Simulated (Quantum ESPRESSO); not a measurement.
## Ta: heat capacity C_V against temperature, fitted and tested on a withheld row

System: Ta, 1 Ta in the cell, space group Im-3m. Cell as run: a = 2.875, b = 2.875, c = 2.875 Å, angles 109.5, 109.5, 109.5°, 1 atoms. From the study “Ta (Im-3m): electron-phonon coupling”.

Method: DFT PBE, scalar-relativistic, plane waves, PseudoDojo norm-conserving pseudopotentials (Quantum ESPRESSO 7.5). Settings shared by all rows: cutoff 58 Ry, 16×16×16 k-mesh, Marzari-Vanderbilt occupations, smearing width 0.02 Ry, 4×4×4 q-mesh, acoustic sum rule “crystal”, DOS mesh 19×19×19. These are harmonic frequencies at zero temperature: anharmonic shifts and linewidths and thermal expansion are left out. Spin-orbit coupling is left out, which can matter for the heavy elements here.

Harmonic thermodynamic functions per atom, summed over the density of states scaled to three modes an atom; melting is ignored.

Computed values, one withheld:

| temperature (K) | heat capacity C_V (J/mol-atom/K) |
| --- | --- |
| 0 | 0.00 |
| 50 | 12.10 |
| 100 | 20.31 |
| 200 | 23.65 |
| 300 | ? |
| 400 | 24.61 |
| 500 | 24.73 |
| 600 | 24.80 |
| 700 | 24.83 |
| 800 | 24.86 |
| 900 | 24.88 |
| 1000 | 24.89 |

**Question.** Fit the rows given and predict the heat capacity C_V at temperature = 300 K.

**Law.** At high temperature the harmonic heat capacity approaches 3R as C_V = 3R (1 − Θ²/20T² + b/T⁴), a parabola in 1/T², with Θ the second-moment Debye temperature. Only rows above 0.85 × 3R are used. In symbols, C_V = c0 + c1 w + c2 w², w = 10⁴/T², with heat capacity C_V in J/mol-atom/K.

**Fit.** Least squares on 8 rows gives c0 = 24.9445, c1 = -5.3951 and c2 = 0.86789.

| temperature (K) | w | computed | fit | computed − fit |
| --- | --- | --- | --- | --- |
| 200 | 0.25 | 23.65 | 23.650 | 0.000 |
| 400 | 0.0625 | 24.61 | 24.611 | -0.001 |
| 500 | 0.04 | 24.73 | 24.730 | 0.000 |
| 600 | 0.027778 | 24.80 | 24.795 | 0.005 |
| 700 | 0.020408 | 24.83 | 24.835 | -0.005 |
| 800 | 0.015625 | 24.86 | 24.860 | 0.000 |
| 900 | 0.012346 | 24.88 | 24.878 | 0.002 |
| 1000 | 0.01 | 24.89 | 24.891 | -0.001 |

The intercept, 24.94, stands against 3R = 24.94 J/(mol K). From the linear term, Θ = √(−20 × 10⁴ c1 / c0) = 208 K.

**Prediction.** At temperature = 300 K, w = 0.11111, so the law predicts 24.356 J/mol-atom/K. The computed value is 24.36 J/mol-atom/K, within one unit of its last digit of the prediction. The row lies between fitted rows, so this is an interpolation. The miss is of the size of the rounding of the printed values.

Measured cost of this study's runs, whether or not they are used above (PBE, Ta, 1 atom, k-mesh 16×16×16, cutoff 58 Ry, q-mesh 4×4×4), on shared hosts:

| program | run | hardware | wall time |
| --- | --- | --- | --- |
| Quantum ESPRESSO's ph.x | phonons by linear response | 8 MPI ranks of Arm Neoverse V2 | 26 min |
| Quantum ESPRESSO's matdyn.x | phonon density of states, Eliashberg function | 1 thread of Arm Neoverse V2 | 21 s |

Each time is that of one step. Some steps read the files of earlier runs, which need not all be listed here.

[Hosts, paths, dates, database ids (printed as entryN), source tags and the programs' standing remarks are cut or masked in the printed files.]
